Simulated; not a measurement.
# Optical response of RbS3F (model structure), part 2 of 3

What colour and refractive index does RbS3F (model structure) have at this level of theory? The cell was made here by substitution or stacking, whether or not such a phase is known. It was built so: All Cl replaced by F and O replaced by S in the R3m structure of RbClO3.

DFT, PBE, plane-wave PAW, default files, scalar-relativistic, independent-particle optical response without local fields.

So far: Set-up; Relaxation. The relaxed cell has a = 6.830, c = 9.651 Å (conventional setting).

### 3. Ground state and bands

First the ground state: is it a metal or has it a gap?

This step: DFT, PBE, plane-wave PAW, default files, scalar-relativistic, ground state.

The input, input.yaml:

```yaml
crystal:
  lattice:
    - [3.4151052075, 1.9717119126, 3.2168762148]
    - [-3.4151052075, 1.9717119126, 3.2168762148]
    - [0.0, -3.94342382, 3.216876218]
  atoms:
    - { symbol: Rb, position: [0.1044577181, 0.1044577181, 0.1044577181] }
    - { symbol: S, position: [-0.0636207984, 0.6253555855, 0.6253555855] }
    - { symbol: S, position: [0.6253555855, 0.6253555855, -0.0636207984] }
    - { symbol: S, position: [0.6253555855, -0.0636207984, 0.6253555855] }
    - { symbol: F, position: [0.3695519093, 0.3695519093, 0.3695519093] }
kpoints:
  mp_grid: { grid: [5, 5, 5] }
  band_path:
    path:
      - [[0.0, 0.0, 0.0], [0.5, 0.0, 0.0], [0.5, 0.41712008, -0.41712008]]
      - [[0.58287992, 0.5, 0.41712008], [0.5, 0.5, 0.5], [0.0, 0.0, 0.0], [0.45856004, 0.0, -0.45856004]]
      - [[0.54143996, 0.45856004, 0.0], [0.5, 0.5, 0.0], [0.54143996, 0.54143996, 0.41712008], [0.5, 0.5, 0.5]]
      - [[0.5, 0.0, 0.0], [0.58287992, 0.45856004, 0.45856004]]
    npoints: 7
scf:
  occupations: { method: fermi_dirac, width: 0.05 }
  n_extra_bands: 9
hamiltonian:
  xc: pbe
  pseudopotentials: { kind: paw }
output:
  forces: true
  stress: true
  populations: true
  write_bands: true
```

Run with:

```sh
$ dft run input.yaml --threads 2 --pin off --max-ram 5120MiB --backend cpu --events-out ev --progress --plain --runs-dir out
```

Numbers of over 12 decimals in the logs are rounded to 6 here.

The log of the run:

```text
[...]
Crystal: 5 atoms, lattice volume = 129.967 Å³
Basis set: ecut = 420 eV, 2603 PW (Γ), exchange–correlation on 72×72×72 points (8 copies of the dense FFT grid, shifted against one another)
Bands: 26, of which v1, the nominal top of the filled ones, is band 17 counted from 1 (16 counted from 0)
Symmetry: 6 space group operations
[...]
k-points: 19 of 125 (time reversal used)
[...]
SCF iter   1: F=—  HF=-6782.084126 eV  |F-HF|=—  |Δ(HF+E_count)|=         —  Δρ=4.83e-3  dr2=2.38e-2  ethr=1.77e-3  ⟨swp⟩=6.1  Hψ=2621  notcnv=0  defer=1
[...]
SCF iter   8: F=-6782.077188 eV  HF=-6782.077188 eV  |F-HF|=2.32e-9  |Δ(HF+E_count)|=   7.11e-8  Δρ=1.16e-6  dr2=2.65e-9  ethr=2.94e-10  ⟨swp⟩=10.6  Hψ=2369  notcnv=0
SCF 1 converged in 8 iterations: F = -6782.077188 eV  dr2 = 2.65e-9
[...]
NSCF: frozen V_eff on 67 k-points
SCF converged after 8 iterations
Free energy (F): -6782.077188 eV
[...]
Internal energy: -6782.077186 eV  (E = F + TS)
E sigma→0 (E₀):  -6782.077187 eV
Entropy (-TS):   -0.000002 eV (-0.000 meV/atom)
Fermi energy:    3.733420 eV
[...]
--- Forces (eV/Å), atoms counted from 1 ---
  atom   1  Rb     0.00000000     0.00000000     0.00064272
  atom   2  S      0.00002505     0.00001446    -0.00045912
  atom   3  S      0.00000000    -0.00002893    -0.00045912
  atom   4  S     -0.00002505     0.00001446    -0.00045912
  atom   5  F      0.00000000     0.00000000     0.00074888
  max |Σ_I F_I| component: 1.42e-5 eV/Å
--- Stress (GPa, compression-positive) ---
       -0.008199       0.000000      -0.000000
        0.000000      -0.008199       0.000000
        0.000000       0.000000       0.019956
  P = ⅓ Tr σ = 0.0012 GPa (0.012 kbar)
--- Band table (eV; the first three rows and the last of 19) ---
  k-point 0: bands = [... 13 lower, 1.6039, 1.6039, 2.3099, 2.3099, 4.4768, 6.2246, 6.2246, 7.7773, ... 5 higher]
  k-point 1: bands = [... 13 lower, 1.5567, 1.6163, 2.2525, 2.5279, 4.4459, 5.8269, 6.2491, 8.2500, ... 5 higher]
  k-point 2: bands = [... 13 lower, 1.5161, 1.6457, 2.1677, 2.8850, 4.3652, 5.3920, 6.2959, 8.8560, ... 5 higher]
  k-point 18: bands = [... 13 lower, 1.5923, 1.6533, 3.0047, 3.0408, 4.7971, 5.7920, 6.0780, 8.8547, ... 5 higher]
--- Löwdin populations: 5 sites ---
  site symbol       q [e]
     0     Rb      8.2168
     1      S      5.9156
     2      S      5.9156
     3      S      5.9156
     4      F      7.6922
  spilling = 0.010126 (of n_electrons = 34.000000)
```

Wall time 8.5 s (2 threads of Arm Neoverse V2, shared host); peak memory 0.4 GiB.

Reading the cycles: dr2 is the Hartree energy of the density residual (eV), the measure of convergence; HF is the Harris–Foulkes estimate of the energy, which meets the free energy F at convergence.

Numbers from this step:

- free energy: -6782.0772 eV
- Fermi energy: 3.733 eV
- gap by band count: 1.279 eV
- electrons: 34
- symmetry operations: 6
- pressure: 0.001186 GPa
- volume: 130.0 Å³
- gap on the path: 1.196 eV
- least direct gap on the path: 1.401 eV

There is a gap, 1.20 eV on the path, so no carriers' term is needed. The cell is left with a pressure of 0.0 GPa after its relaxation.

The electronic bands at the labelled points (eV, zero at the Fermi level; v1 is the highest filled band, c1 the lowest empty one):

```tsv
point	v4	v3	v2	v1	c1	c2	c3	c4
Γ	-2.13	-2.13	-1.42	-1.42	0.74	2.49	2.49	4.04
0.43 of the way	-2.18	-2.12	-1.49	-1.18	0.71	2.05	2.52	4.57
L	-2.22	-2.08	-1.58	-0.79	0.62	1.60	2.57	5.25
0.43 of the way	-2.22	-2.04	-1.30	-0.76	0.75	2.02	2.18	5.51
B1	-2.11	-2.09	-0.68	-0.65	1.12	2.16	2.29	5.00
jump to B	-2.11	-2.09	-0.68	-0.65	1.12	2.16	2.29	5.00
0.43 of the way	-2.10	-2.10	-0.65	-0.64	1.16	2.22	2.27	4.89
Z	-2.10	-2.10	-0.63	-0.63	1.18	2.26	2.26	4.84
0.57 of the way	-2.13	-2.11	-1.21	-1.21	0.91	2.40	2.40	4.48
Γ	-2.13	-2.13	-1.42	-1.42	0.74	2.49	2.49	4.04
0.43 of the way	-2.17	-2.10	-1.40	-1.10	0.67	1.83	2.49	4.89
X	-2.19	-2.07	-1.22	-0.59	0.82	1.95	2.36	5.41
jump to Q	-2.19	-2.07	-1.22	-0.59	0.82	1.95	2.36	5.41
0.43 of the way	-2.19	-2.08	-1.22	-0.58	0.83	1.93	2.39	5.40
F	-2.19	-2.08	-1.21	-0.58	0.83	1.93	2.40	5.39
0.57 of the way	-2.17	-2.08	-0.95	-0.61	0.97	2.02	2.35	5.31
P1	-2.12	-2.09	-0.67	-0.65	1.14	2.18	2.29	4.96
0.43 of the way	-2.11	-2.10	-0.64	-0.64	1.17	2.23	2.27	4.88
Z	-2.10	-2.10	-0.63	-0.63	1.18	2.26	2.26	4.84
jump to L	-2.22	-2.08	-1.58	-0.79	0.62	1.60	2.57	5.25
0.57 of the way	-2.13	-2.06	-1.10	-0.72	0.89	1.85	2.47	5.18
P	-2.12	-2.09	-0.67	-0.65	1.14	2.18	2.29	4.96
```

### 4. Spectrum

With the density converged, the vertical transitions are summed over the zone.

This step: DFT, PBE, plane-wave PAW, default files, scalar-relativistic, independent-particle optical response without local fields.

input.yaml, the sections that differ from step 3:

```yaml
kpoints:
  mp_grid: { grid: [5, 5, 5] }
scf:
  occupations: { method: fixed }
output:
  optics:
    e_range: [0, 40]
    de: 0.05
    sigma: 0.2
    nscf_kmesh: { grid: [5, 5, 5] }
    bands: auto
# crystal, hamiltonian: as in step 3
```

The log of the run:

```text
[...]
Crystal: 5 atoms, lattice volume = 129.967 Å³
Basis set: ecut = 420 eV, 2603 PW (Γ)
Bands: 22, of which v1, the nominal top of the filled ones, is band 17 counted from 1 (16 counted from 0)
Symmetry: 6 space group operations
[...]
k-points: 19 of 125 (time reversal used)
[...]
SCF iter   1: F=—  HF=-6782.084253 eV  |F-HF|=—  |Δ(HF+E_count)|=         —  Δρ=4.84e-3  dr2=2.45e-2  ethr=1.77e-3  ⟨swp⟩=5.0  Hψ=1863  notcnv=0  defer=50
[...]
SCF iter  10: F=-6782.077283 eV  HF=-6782.077283 eV  |F-HF|=1.82e-12  |Δ(HF+E_count)|=  1.20e-10  Δρ=6.28e-8  dr2=7.89e-12  ethr=1.00e-12  ⟨swp⟩=9.1  Hψ=1984  notcnv=0
SCF 1 converged in 10 iterations: F = -6782.077283 eV  dr2 = 7.89e-12
[...]
output.optics: what the bands over the 88 summed would add to eps1, eps2 and the energy-loss function is held between a lower and an upper bound (7 Lanczos steps). eps1, eps2 and their loss function (loss_summed_bands) are given on every row as the summed bands alone make them. Along an axis, on a row where the two bounds hold the loss function to about 1 % of the greater of itself and 0.5 % of |1/eps|, its cell (loss_completed) is given, with the completed eps1 and eps2 that it is formed of (a cell that is left empty reads nan in the table and null in the record). The two bounds hold it so along every axis on 532 of the 661 rows up to 33.000 eV; [rest of the remark cut]
SCF converged after 10 iterations
Free energy (F): -6782.077283 eV
[...]
Internal energy: -6782.077283 eV  (E = F + TS)
E sigma→0 (E₀):  -6782.077283 eV
Fermi energy:    3.086615 eV
[...]
--- Band table (eV; the first three rows and the last of 19) ---
  k-point 0: bands = [... 13 lower, 1.6039, 1.6039, 2.3099, 2.3099, 4.4768, 6.2245, 6.2245, 7.7774, ... 1 higher]
  k-point 1: bands = [... 13 lower, 1.5567, 1.6163, 2.2525, 2.5280, 4.4459, 5.8269, 6.2491, 8.2500, ... 1 higher]
  k-point 2: bands = [... 13 lower, 1.5161, 1.6457, 2.1677, 2.8850, 4.3652, 5.3920, 6.2959, 8.8560, ... 1 higher]
  k-point 18: bands = [... 13 lower, 1.5923, 1.6533, 3.0047, 3.0409, 4.7971, 5.7920, 6.0780, 8.8548, ... 1 higher]
```

Run time: 49 s. Hardware: 2 threads; peak memory 0.77 GiB; 97 s of CPU time.

Numbers from this step:

| Item | Value |
| --- | --- |
| electronic dielectric constant ε∞, mean over x, y and z (by symmetry where fewer were run) | 4.573 |
| absorption onset, first axis (α over 10⁴ cm⁻¹, or the direct gap if that lies higher) | 1.541 eV |
| main peak of Im epsilon, first axis | 5.572 eV |
| centre of weight of the strongest loss peak in the window | 21.01 eV |
| photocurrent from vertical transitions in a film 500 nm thick on a perfect mirror (two passes), AM1.5G, no front reflection, all carriers collected | 24.57 mA/cm² |
| least direct gap on the mesh | 1.431 eV |
| bands summed | 88 |
| spectra valid up to | 33.01 eV |
| program's estimate of the k-sum error in Im epsilon | 0.1 % |
| electrons in the f-sum | 26.21 |

Some rows of optics.tsv:

```text
# chains_run = together
# ended_by = wanted_rows_settled
# boundable_up_to_ev = 33.006966
# wanted_up_to_ev = 24.768042
# change_inside_cells = 0.0004 (estimated)
# bound_at_0(xx yy zz) = bounded bounded bounded
# bounded_ranges_ev_xx = 0.000000-27.850000
# bounded_ranges_ev_yy = 0.000000-27.850000
# bounded_ranges_ev_zz = 0.000000-26.550000
0.000000	0.000000e0	0.000000e0	0.000000e0	0.000000e0	0.000000e0	0.000000e0	5.215117e0	5.215117e0	3.236814e0	-3.692230e-20	3.328651e-19	-1.068096e-9	0.000000e0	0.000000e0	0.000000e0	5.231504e0	5.231504e0	3.254941e0	0.000000e0	0.000000e0	0.000000e0	0.000000e0	0.000000e0	0.000000e0
1.300000	9.266854e-2	9.266854e-2	4.113218e-1	1.445603e-18	0.000000e0	1.720425e-10	5.725638e0	5.725638e0	3.935877e0	6.939326e-19	-3.209690e-19	-9.663011e-10	2.825991e-3	2.825991e-3	2.626523e-2	5.742036e0	5.742036e0	3.954016e0	9.266854e-2	9.266854e-2	4.113218e-1	2.809877e-3	2.809877e-3	2.602738e-2
2.600000	8.703065e-1	8.703065e-1	6.856343e-1	0.000000e0	1.734723e-18	-9.970550e-11	7.655891e0	7.655891e0	3.234990e0	1.280398e-18	8.262069e-19	-2.386867e-9	1.465900e-2	1.465900e-2	6.269942e-2	7.672320e0	7.672320e0	3.253165e0	8.703065e-1	8.703065e-1	6.856343e-1	1.459709e-2	1.459709e-2	6.203053e-2
3.900000	6.183960e0	6.183960e0	7.593384e-1	-9.251859e-18	-2.312965e-18	-2.928780e-9	8.938919e0	8.938919e0	2.983102e0	8.947844e-18	-2.744170e-18	-3.215576e-9	5.234184e-2	5.234184e-2	8.013711e-2	8.955400e0	8.955400e0	3.001335e0	6.183960e0	6.183960e0	7.593384e-1	5.221151e-2	5.221151e-2	7.922476e-2
5.200000	2.919359e0	2.919359e0	2.109185e-2	1.850372e-17	-1.387779e-17	-1.564789e-9	7.277045e0	7.277045e0	3.489703e0	6.300072e-18	-2.160321e-18	-2.044805e-9	4.748620e-2	4.748620e-2	1.731896e-3	7.293601e0	7.293601e0	3.508021e0	2.919359e0	2.919359e0	2.109185e-2	4.730060e-2	4.730060e-2	1.713857e-3
6.500000	3.813540e0	3.813540e0	2.044890e0	0.000000e0	9.251859e-18	-9.549029e-10	5.636718e0	5.636718e0	5.346211e0	-8.124523e-18	-3.175544e-18	-1.568460e-10	8.233800e-2	8.233800e-2	6.241356e-2	5.653371e0	5.653371e0	5.364639e0	3.813540e0	3.813540e0	2.044890e0	8.200511e-2	8.200511e-2	6.203982e-2
7.800000	7.859431e0	7.859431e0	2.414970e0	0.000000e0	-1.850372e-17	-2.939492e-9	2.725422e-1	2.725422e-1	2.012008e0	1.979861e-17	1.339630e-17	9.391462e-10	1.270829e-1	1.270829e-1	2.444239e-1	2.893154e-1	2.893154e-1	2.030572e0	7.859431e0	7.859431e0	2.414970e0	1.270635e-1	1.270635e-1	2.425813e-1
9.100000	1.574397e0	1.574397e0	1.758531e0	-9.251859e-18	4.625929e-18	9.941474e-11	-2.875398e-1	-2.875398e-1	2.575377e0	6.139058e-18	-2.787701e-18	1.545703e-9	6.146615e-1	6.146615e-1	1.808258e-1	-2.706211e-1	-2.706211e-1	2.594106e0	1.574397e0	1.574397e0	1.758531e0	6.169360e-1	6.169360e-1	1.790433e-1
10.400000	2.765238e0	2.765238e0	3.771360e0	3.469447e-18	0.000000e0	5.432102e-10	-2.087188e-1	-2.087188e-1	1.733147e0	2.370867e-18	-1.095448e-18	1.048423e-9	3.595839e-1	3.595839e-1	2.189220e-1	-1.916281e-1	-1.916281e-1	1.752071e0	2.765238e0	2.765238e0	3.771360e0	3.599041e-1	3.599041e-1	2.180871e-1
11.700000	1.005301e0	1.005301e0	2.703047e0	0.000000e0	0.000000e0	9.166216e-10	-8.572712e-1	-8.572712e-1	7.914039e-1	-9.621503e-19	-6.335561e-19	8.901280e-10	5.759242e-1	5.759242e-1	3.407438e-1	-8.399797e-1	-8.399797e-1	8.105556e-1	1.005301e0	1.005301e0	2.703047e0	5.857729e-1	5.857729e-1	3.394311e-1
13.000000	8.136870e-1	8.136870e-1	2.182376e0	-1.156482e-18	-1.156482e-18	7.389621e-10	-4.491748e-1	-4.491748e-1	6.247299e-1	3.898109e-19	-4.578061e-20	5.798066e-10	9.419369e-1	9.419369e-1	4.235113e-1	-4.316510e-1	-4.316510e-1	6.441450e-1	8.136870e-1	8.136870e-1	2.182376e0	9.590738e-1	9.590738e-1	4.214962e-1
14.300000	3.774391e-1	3.774391e-1	2.219639e0	5.782412e-19	0.000000e0	9.946129e-10	3.110855e-1	3.110855e-1	4.524561e-1	1.185063e-18	-1.461066e-20	7.632673e-11	1.577695e0	1.577695e0	4.325505e-1	3.288760e-1	3.288760e-1	4.721741e-1	3.774391e-1	3.774391e-1	2.219639e0	1.506023e0	1.506023e0	4.310191e-1
15.600000	6.630003e-1	6.630003e-1	1.265743e0	1.879284e-18	-2.312965e-18	3.254238e-10	1.137790e0	1.137790e0	5.924855e-1	2.007212e-19	-2.084891e-18	-2.944126e-10	3.823233e-1	3.823233e-1	6.480540e-1	1.155886e0	1.155886e0	6.125503e-1	6.630003e-1	6.630003e-1	1.265743e0	3.733864e-1	3.733864e-1	6.401296e-1
16.900000	1.181551e0	1.181551e0	1.654595e0	2.312965e-18	5.782412e-19	2.553991e-10	1.092593e-1	1.092593e-1	-1.545414e-1	-1.220210e-18	1.584400e-18	-1.424273e-10	8.391695e-1	8.391695e-1	5.991505e-1	1.277039e-1	1.277039e-1	-1.340800e-1	1.181551e0	1.181551e0	1.654595e0	8.365727e-1	8.365727e-1	6.004345e-1
18.200000	1.596483e0	1.596483e0	1.077936e0	2.312965e-18	2.312965e-18	-2.799665e-10	3.508935e-1	3.508935e-1	2.166859e-1	-1.636432e-18	-8.001687e-19	-7.245936e-11	5.975119e-1	5.975119e-1	8.916679e-1	3.697366e-1	3.697366e-1	2.376007e-1	1.596483e0	1.596483e0	1.077936e0	5.944907e-1	5.944907e-1	8.847145e-1
19.500000	7.780962e-1	7.780962e-1	1.047656e0	0.000000e0	0.000000e0	1.455367e-10	4.879005e-2	4.879005e-2	3.377752e-1	-6.194111e-19	-3.535949e-19	1.560245e-10	1.280155e0	1.280155e0	8.646343e-1	6.808922e-2	6.808922e-2	3.592096e-1	7.780962e-1	7.780962e-1	1.047656e0	1.275422e0	1.275422e0	8.541036e-1
20.800000	3.866753e-1	3.866753e-1	7.192805e-1	-8.673617e-19	0.000000e0	1.795752e-10	-1.930641e-2	-1.930641e-2	-1.249900e-1	9.927256e-19	-2.431401e-19	-5.705907e-11	2.579718e0	2.579718e0	1.349527e0	5.166520e-4	5.166520e-4	-1.029580e-1	3.866753e-1	3.866753e-1	7.192805e-1	2.586144e0	2.586144e0	1.362365e0
22.100000	3.004891e-1	3.004891e-1	4.347098e-1	4.336809e-19	0.000000e0	7.246640e-11	4.104945e-1	4.104945e-1	1.471350e-1	1.355396e-18	-8.785361e-19	-1.421891e-10	1.161089e0	1.161089e0	2.063940e0	4.309227e-1	4.309227e-1	1.698583e-1	3.004891e-1	3.004891e-1	4.347098e-1	1.088775e0	1.088775e0	1.995689e0
23.400000	2.848650e-1	2.848650e-1	2.992001e-1	5.782412e-19	-3.975408e-19	7.739574e-12	3.845372e-1	3.845372e-1	2.968626e-1	1.097200e-18	6.453151e-20	-4.733591e-11	1.243860e0	1.243860e0	1.684229e0	4.056702e-1	4.056702e-1	3.203924e-1	2.848650e-1	2.848650e-1	2.992001e-1	1.159324e0	1.159324e0	1.556939e0
24.700000	1.739249e-1	1.739249e-1	2.076462e-1	2.891206e-19	-2.891206e-19	1.820629e-11	4.375230e-1	4.375230e-1	3.785667e-1	3.339040e-19	5.168212e-19	-3.183078e-11	7.845897e-1	7.845897e-1	1.113804e0	4.594859e-1	4.594859e-1	4.030482e-1	1.739249e-1	1.739249e-1	2.076462e-1	7.205523e-1	7.205523e-1	1.010125e0
26.000000	2.083414e-1	2.083414e-1	1.996208e-1	3.614007e-19	5.782412e-19	-4.708304e-12	5.183666e-1	5.183666e-1	4.496802e-1	2.742432e-19	-1.970753e-19	-3.708411e-11	6.675255e-1	6.675255e-1	8.246724e-1	5.413218e-1	5.413218e-1	4.753028e-1	2.083414e-1	2.083414e-1	1.996208e-1	6.192611e-1	6.192611e-1	7.511285e-1
```

The Im ε has structure finer than the step of the table below, so its rows give means over 1 eV, whole bins alone (the curve runs from 0 to 26.5 eV). Peaks (eV: height): E ∥ x or y 3.0: 3.10, 4.1: 7.56, 5.6: 10.2, 7.8: 7.86, 9.9: 3.14, 16.6: 1.74; E ∥ z 1.5: 1.12, 7.4: 3.82, 8.2: 2.83, 10.5: 3.81, 11.6: 2.77, 14.3: 2.22, 16.6: 1.85.

Im ε against photon energy; means over each step:

```tsv
photon energy (eV)	E ∥ x or y	E ∥ z
1	0.0467	0.197
2	0.355	0.560
3	1.99	0.646
4	5.46	0.441
5	3.84	0.0647
6	4.27	0.640
7	5.77	3.16
8	6.22	2.71
9	1.89	1.87
10	2.83	3.24
11	2.20	2.60
12	0.964	2.31
13	0.826	2.04
14	0.399	2.02
15	0.362	1.49
16	0.949	1.38
17	1.18	1.43
18	1.39	1.02
19	0.960	0.982
20	0.712	1.07
21	0.356	0.679
22	0.321	0.466
23	0.340	0.344
24	0.267	0.306
25	0.188	0.247
26	0.222	0.210
```

The Re ε by photon energy:

```tsv
photon energy (eV)	E ∥ x or y	E ∥ z
0	5.23	3.25
1	5.47	3.50
2	5.96	3.14
3	6.48	2.92
4	7.52	2.78
5	4.62	3.30
6	-0.108	4.61
7	2.73	4.40
8	-1.26	2.54
9	-0.570	2.45
10	-0.205	2.24
11	-1.69	0.437
12	-0.438	0.850
13	-0.432	0.644
14	0.206	0.782
15	0.718	-0.116
16	1.06	0.453
17	0.220	-0.230
18	0.637	0.321
19	0.00508	0.482
20	0.0544	0.00257
21	0.0988	-0.00477
22	0.396	0.144
23	0.314	0.200
24	0.371	0.358
25	0.503	0.439
26	0.541	0.475
```

The reflectivity at normal incidence has structure finer than the step of the table below, so its rows give means over 0.5 eV, whole bins alone (the curve runs from 0 to 26.5 eV). Peaks (eV: height): E ∥ x or y 4.00: 31.4, 5.80: 41.1, 8.70: 60.0, 11.10: 46.0, 13.20: 34.0, 16.90: 14.9, 20.80: 22.4; E ∥ z 7.30: 19.3, 10.60: 21.7, 11.70: 17.3, 15.00: 20.1, 17.00: 22.1, 20.80: 21.4, 21.60: 18.0.

Reflectivity at normal incidence against photon energy; means over each step:

```tsv
photon energy (eV)	E ∥ x or y (%)	E ∥ z (%)
0.5	15.5	8.41
1.0	16.2	9.41
1.5	17.1	9.68
2.0	17.7	7.66
2.5	20.9	8.46
3.0	21.6	7.59
3.5	22.0	7.04
4.0	30.4	7.08
4.5	26.8	6.87
5.0	16.2	8.47
5.5	34.8	10.6
6.0	22.7	13.4
6.5	20.7	17.0
7.0	28.5	18.3
7.5	28.7	17.8
8.0	38.3	13.5
8.5	51.4	11.9
9.0	32.8	9.59
9.5	16.5	13.4
10.0	24.6	17.1
10.5	27.1	20.5
11.0	41.5	16.7
11.5	40.3	13.9
12.0	31.4	14.9
12.5	21.5	13.2
13.0	31.7	14.5
13.5	25.3	12.5
14.0	12.1	13.7
14.5	5.38	18.0
15.0	1.66	18.3
15.5	1.79	10.0
16.0	3.75	10.0
16.5	9.05	12.8
17.0	10.8	19.7
17.5	6.31	13.8
18.0	10.7	11.7
18.5	17.7	11.3
19.0	17.1	9.06
19.5	16.0	10.9
20.0	16.6	16.3
20.5	20.8	18.1
21.0	17.8	18.4
21.5	9.73	16.5
22.0	5.96	14.4
22.5	6.18	12.3
23.0	7.50	11.7
23.5	5.58	7.85
24.0	6.12	7.01
24.5	4.83	7.02
25.0	3.16	4.84
25.5	2.75	5.21
26.0	2.76	3.87
```

Refractive index n and extinction k against photon energy:

```tsv
photon energy (eV)	n, E ∥ x or y	k, E ∥ x or y	n, E ∥ z	k, E ∥ z
0	2.29	0	1.80	0
2	2.44	0.0988	1.78	0.125
4	3.00	1.22	1.68	0.222
6	0.961	1.02	2.15	0.114
8	1.56	1.92	1.74	0.704
10	1.19	1.27	1.77	0.934
12	0.481	0.818	1.27	0.868
14	0.571	0.346	1.23	0.852
16	1.10	0.403	0.951	0.672
18	1.05	0.687	0.836	0.614
20	0.629	0.584	0.762	0.760
22	0.663	0.208	0.548	0.395
24	0.646	0.215	0.646	0.242
26	0.749	0.139	0.704	0.142
```

Values under 1 per cm are given as 1. Table of absorption coefficient by photon energy:

```tsv
photon energy (eV)	E ∥ x or y (1/cm)	E ∥ z (1/cm)
0	1	1
1	17.7	89.9
2	20018	25423
3	1.8e5	77155
4	4.9e5	89827
5	1.4e5	5336
6	6.2e5	69187
7	1.0e6	5.1e5
8	1.6e6	5.7e5
9	9.5e5	4.7e5
10	1.3e6	9.5e5
11	1.7e6	1.1e6
12	9.9e5	1.1e6
13	1.1e6	1.2e6
14	4.9e5	1.2e6
15	2.9e5	1.4e6
16	6.5e5	1.1e6
17	1.0e6	1.6e6
18	1.3e6	1.1e6
19	1.3e6	1.1e6
20	1.2e6	1.5e6
21	7.0e5	1.1e6
22	4.6e5	8.8e5
23	6.1e5	7.1e5
24	5.2e5	5.9e5
25	3.2e5	5.0e5
26	3.7e5	3.7e5
```

(Part 2 of 3 ends here.)

[Logs are printed without paths, hosts, clocks, repeated set-up lines and the standing remarks that a program may print on its own settings, such as how far it seeks lower states.]

[Hosts, paths, dates, database ids (printed as entryN), source tags and the programs' standing remarks are cut or masked in the printed files.]
